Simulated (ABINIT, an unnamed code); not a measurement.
## AlAs (F-43m): one start, several treatments of the self-energy

Aim: compare treatments of exchange, screening and correlation for the gap of AlAs (F-43m).

Program: ABINIT 10.8.3. Level of theory: PBE and many-body steps on it, plane waves. Results are calculated unless marked as measured.

**Experimental background.**

- Gap 3.018 eV: lowest direct gap at Gamma; earlier measurement quoted from literature, technique not stated; 300 K; bulk crystal (pure AlAs, literature value used as model input) (quoted in “Simultaneous Measurement of Mid-Infrared Refractive Indices in Thin-Film Heterostructures: Methodology and Results for GaAs/AlGaAs”, 2023, arxiv:2301.08293).

This is a report of a sequence of runs, with most program output left out.

## Step 1: Starting point

The structure is cubic, space group F-43m (No. 216). Conventional cell: a = 5.661 Å, b = 5.661 Å, c = 5.661 Å, α = 90.00°, β = 90.00°, γ = 90.00°. Al has 4 As at 2.45 Å nearest. Nearest to As lie 4 Al at 2.45 Å. Farther neighbours are not listed.

The cell and positions come from the Crystallography Open Database and are kept as given unless a step says otherwise.

## Step 2: Empty states on the mesh, 6×6×6 mesh, 428 bands

This step: ABINIT 10.8.3; DFT, PBE, plane waves, norm-conserving pseudopotentials.

The sums over transitions need many empty states on a uniform mesh; this step solves for them.

run.abi

```
acell 3*1.0 Angstrom
rprim 
  0.000000000000 2.830400000000 2.830400000000
  2.830400000000 0.000000000000 2.830400000000
  2.830400000000 2.830400000000 -0.000000000000
ntypat 2
znucl 13 33
natom 2
typat 1 2
xred 
  0.000000000000 0.000000000000 0.000000000000
  0.250000000000 0.250000000000 0.250000000000
pp_dirpath "pseudos"
pseudos "Al.upf, As.upf"
ecut 44
ngkpt 6 6 6
nshiftk 1
shiftk 0 0 0
kptopt 1
chksymbreak 0
irdden 1
istwfk *1
nband 428
prtvol 0
optdriver 6
gwr_task "HDIAGO"
paral_kgb 0
occopt 1
indata_prefix "in"
outdata_prefix "out"
tmpdata_prefix "tmp"
```

On the command line:

```console
$ OMP_NUM_THREADS=1 mpirun -n 4 abinit run.abi > log
```

It took 3.8 min on 4 MPI ranks of Arm Neoverse V1, shared host; peak memory 4.3 GiB.

This step gave:

```
gap                                                           : 1.436 eV
k of the valence top                                          : 0, 0, 0
k of the conduction bottom                                    : 0.5, 0.5, 0
least direct gap                                              : 2.044 eV
k points computed                                             : 16
lowest point of the top converged band, above the valence top : 236.9982 eV
```

On this mesh the gap is 1.436 eV.

The density comes from a self-consistent run that is not shown.

## Step 3: Screening, 6×6×6 mesh, 179 bands, screening to 212.2 eV

The RPA dielectric matrix is built and inverted for each q.

This step: RPA screening on PBE, plane waves, norm-conserving pseudopotentials.

Edit run.abi of step 2 so:

```diff
@@ -20,10 +20,11 @@
 chksymbreak 0
-irdden 1
 istwfk *1
-nband 428
-prtvol 0
-optdriver 6
-gwr_task "HDIAGO"
-paral_kgb 0
 occopt 1
+irdwfk 1
+optdriver 3
+nband 179
+ecuteps 7.8
+inclvkb 2
+awtr 1
+symchi 1
 indata_prefix "in"
```

Elapsed: 8.5 min, on 4 MPI ranks; peak memory 2.5 GiB.

This step gave:

- ε∞ with local fields, on this mesh, along the program's q direction: 10.14
- the same without local fields: 11.51
- plasma frequency: 28.12 eV
- plane waves in the screening matrix: 331

Local fields lower ε∞ by 12 %.

## Step 4: G0W0, Godby-Needs plasmon pole

The self-energy is evaluated for the states that the input lists, and the levels follow from it, in one-shot runs by the linearised quasiparticle equation.

This step: G0W0 on PBE, plane waves, norm-conserving pseudopotentials.

Edit run.abi of step 3 so:

```diff
@@ -23,8 +23,17 @@
 irdwfk 1
-optdriver 3
+optdriver 4
 nband 179
+gwcalctyp 0
+ecutsigx 44
+symsigma 1
+nkptgw 2
+kptgw 
+  0.0000000000 0.0000000000 0.0000000000
+  0.5000000000 0.5000000000 0.0000000000
+bdgw 
+  11 17
+  12 15
 ecuteps 7.8
-inclvkb 2
-awtr 1
-symchi 1
+irdscr 1
+ppmodel 1
 indata_prefix "in"
```

The job ended after 59 s (4 MPI ranks; peak memory 2.5 GiB; 3.9 min of CPU time).

This step gave:

```yaml
g0w0_gap_on_the_points_computed: 2 eV
starting_gap_on_the_mesh: 1.436 eV
k_of_the_valence_top: 0, 0, 0
k_of_the_conduction_bottom: 0.5, 0.5, 0
z_at_the_valence_top: 0.784
z_at_the_conduction_bottom: 0.802
least_direct_g0w0_gap_on_the_computed_points: 2.802 eV
```

The gap on the mesh goes from 1.44 eV to 2.00 eV, a correction of +0.56 eV.

## Step 5: G0W0, von der Linden-Horsch plasmon pole

Edit run.abi of step 4 so:

```diff
@@ -37,3 +37,3 @@
 irdscr 1
-ppmodel 1
+ppmodel 3
 indata_prefix "in"
```

Wall time 22 s (4 MPI ranks); peak memory 2.3 GiB; 88 s of CPU time.

This step gave:

```yaml
g0w0_gap_on_the_points_computed: 2.105 eV
starting_gap_on_the_mesh: 1.436 eV
k_of_the_valence_top: 0, 0, 0
k_of_the_conduction_bottom: 0.5, 0.5, 0
z_at_the_valence_top: 0.87
z_at_the_conduction_bottom: 0.887
least_direct_g0w0_gap_on_the_computed_points: 2.939 eV
```

Against G0W0 in ABINIT (6×6×6 mesh, 179 bands, screening to 212.2 eV, Godby-Needs plasmon pole), the gap moves by +0.105 eV.

## Step 6: G0W0, Hybertsen-Louie plasmon pole

Edit run.abi of step 5 so:

```diff
@@ -37,3 +37,3 @@
 irdscr 1
-ppmodel 3
+ppmodel 2
 indata_prefix "in"
```

Run time: 58 s. Hardware: 4 MPI ranks; peak memory 2.4 GiB; 3.8 min of CPU time.

This step gave:

| Property | Result |
| --- | --- |
| G0W0 gap on the points computed | 2.199 eV |
| starting gap on the mesh | 1.436 eV |
| k of the valence top | 0, 0, 0 |
| k of the conduction bottom | 0.5, 0.5, 0 |
| least direct G0W0 gap on the computed points | 2.859 eV |

Against G0W0 in ABINIT (6×6×6 mesh, 179 bands, screening to 212.2 eV, Godby-Needs plasmon pole), the gap moves by +0.199 eV.

## Step 7: One-shot Hartree-Fock

This step: one-shot Hartree-Fock on PBE, plane waves, norm-conserving pseudopotentials.

Edit run.abi of step 6 so:

```diff
@@ -24,4 +24,4 @@
 optdriver 4
-nband 179
-gwcalctyp 0
+nband 17
+gwcalctyp 5
 ecutsigx 44
@@ -35,5 +35,4 @@
   12 15
-ecuteps 7.8
-irdscr 1
-ppmodel 2
+ixc_sigma 40
+fftgw 31
 indata_prefix "in"
```

Elapsed: 4.4 s, on 4 MPI ranks; peak memory 0.84 GiB.

Numbers from this step:

| Quantity | Value |
| --- | --- |
| quasiparticle gap on the points computed | 6.797 eV |
| starting gap on the mesh | 1.436 eV |
| k of the valence top | 0, 0, 0 |
| k of the conduction bottom | 0.5, 0.5, 0 |
| least direct quasiparticle gap on the computed points | 7.771 eV |

Against G0W0 in ABINIT (6×6×6 mesh, 179 bands, screening to 212.2 eV, Godby-Needs plasmon pole), the gap moves by +4.797 eV.

## Step 8: Side by side

Times are wall times on 4 MPI ranks of Arm Neoverse V1, shared host. The host was busy with other work, so they are no guide to cost. A run's time includes the screening step that it read.

```
                                     run   mesh  bands  screening cutoff (eV)  DFT gap (eV)  gap on the mesh (eV)  direct (eV)  ε∞ used     time
          G0W0, Godby-Needs plasmon pole  6×6×6    179                  212.2         1.436                 2.000        2.802    10.14  9.5 min
G0W0, von der Linden-Horsch plasmon pole  6×6×6    179                  212.2         1.436                 2.105        2.939    10.14  8.9 min
      G0W0, Hybertsen-Louie plasmon pole  6×6×6    179                  212.2         1.436                 2.199        2.859    10.14  9.5 min
                   one-shot Hartree-Fock  6×6×6      -                      -         1.436                 6.797        7.771        -    4.4 s
```

## Step 9: Results

```
G0W0, Godby-Needs plasmon pole           : 2.000 eV
G0W0, von der Linden-Horsch plasmon pole : 2.105 eV
G0W0, Hybertsen-Louie plasmon pole       : 2.199 eV
one-shot Hartree-Fock                    : 6.797 eV
known limits                             : not at the basis limit; no spin-orbit coupling
```

In words: G0W0, von der Linden-Horsch plasmon pole: +0.105 eV against G0W0, Godby-Needs plasmon pole. G0W0, Hybertsen-Louie plasmon pole: +0.199 eV against G0W0, Godby-Needs plasmon pole. One-shot Hartree-Fock: +4.797 eV against G0W0, Godby-Needs plasmon pole. Bare exchange alone opens the gap to 6.80 eV; against G0W0, correlation takes back 4.80 eV. Against experiment, by G0W0, Godby-Needs plasmon pole: the direct gap of 2.80 eV lies −0.22 eV from the measured 3.018 eV (direct, 300 K, quoted 2023). An exciton line or allowed optical edge lies below the quasiparticle gap by the binding energy; a forbidden edge can push the onset above it. These are gaps on the mesh, at modest bands and cutoff. The calculation has static nuclei and no excitons; a measured gap holds zero-point and thermal motion, which mostly lowers it. Bands and cutoff are finite, so the gap is not at the basis limit. The miss can reach some tenths of an eV and take either sign; the mesh is an error of its own. In the G0W0 runs levels were corrected at 2 k points alone, so a gap called «on the mesh» is the least over those, and an edge elsewhere would be missed. The many-body steps are scalar-relativistic: spin-orbit coupling is not in them.

[Paths, hosts, dates, memory and timing lines, banners, echoed tables and standing remarks are left out of the program output.]

[Logs are printed without paths, hosts, clocks, repeated set-up lines and the standing remarks that a program may print on its own settings, such as how far it seeks lower states.]

[Runs of the session that timed out or met a known fault of the program may be left out.]

[Hosts, paths, dates, database ids (printed as entryN), source tags and the programs' standing remarks are cut or masked in the printed files.]

[G0W0 gaps are taken among the corrected bands and points alone; a level outside them can change the order at an edge.]

[Where the unnamed code stands beside ABINIT at settings called matched, ABINIT's density can come from a denser mesh and the files from another edition; pairs whose starting gaps differed by over 0.03 eV were left out, so agreement reads better than it is.]
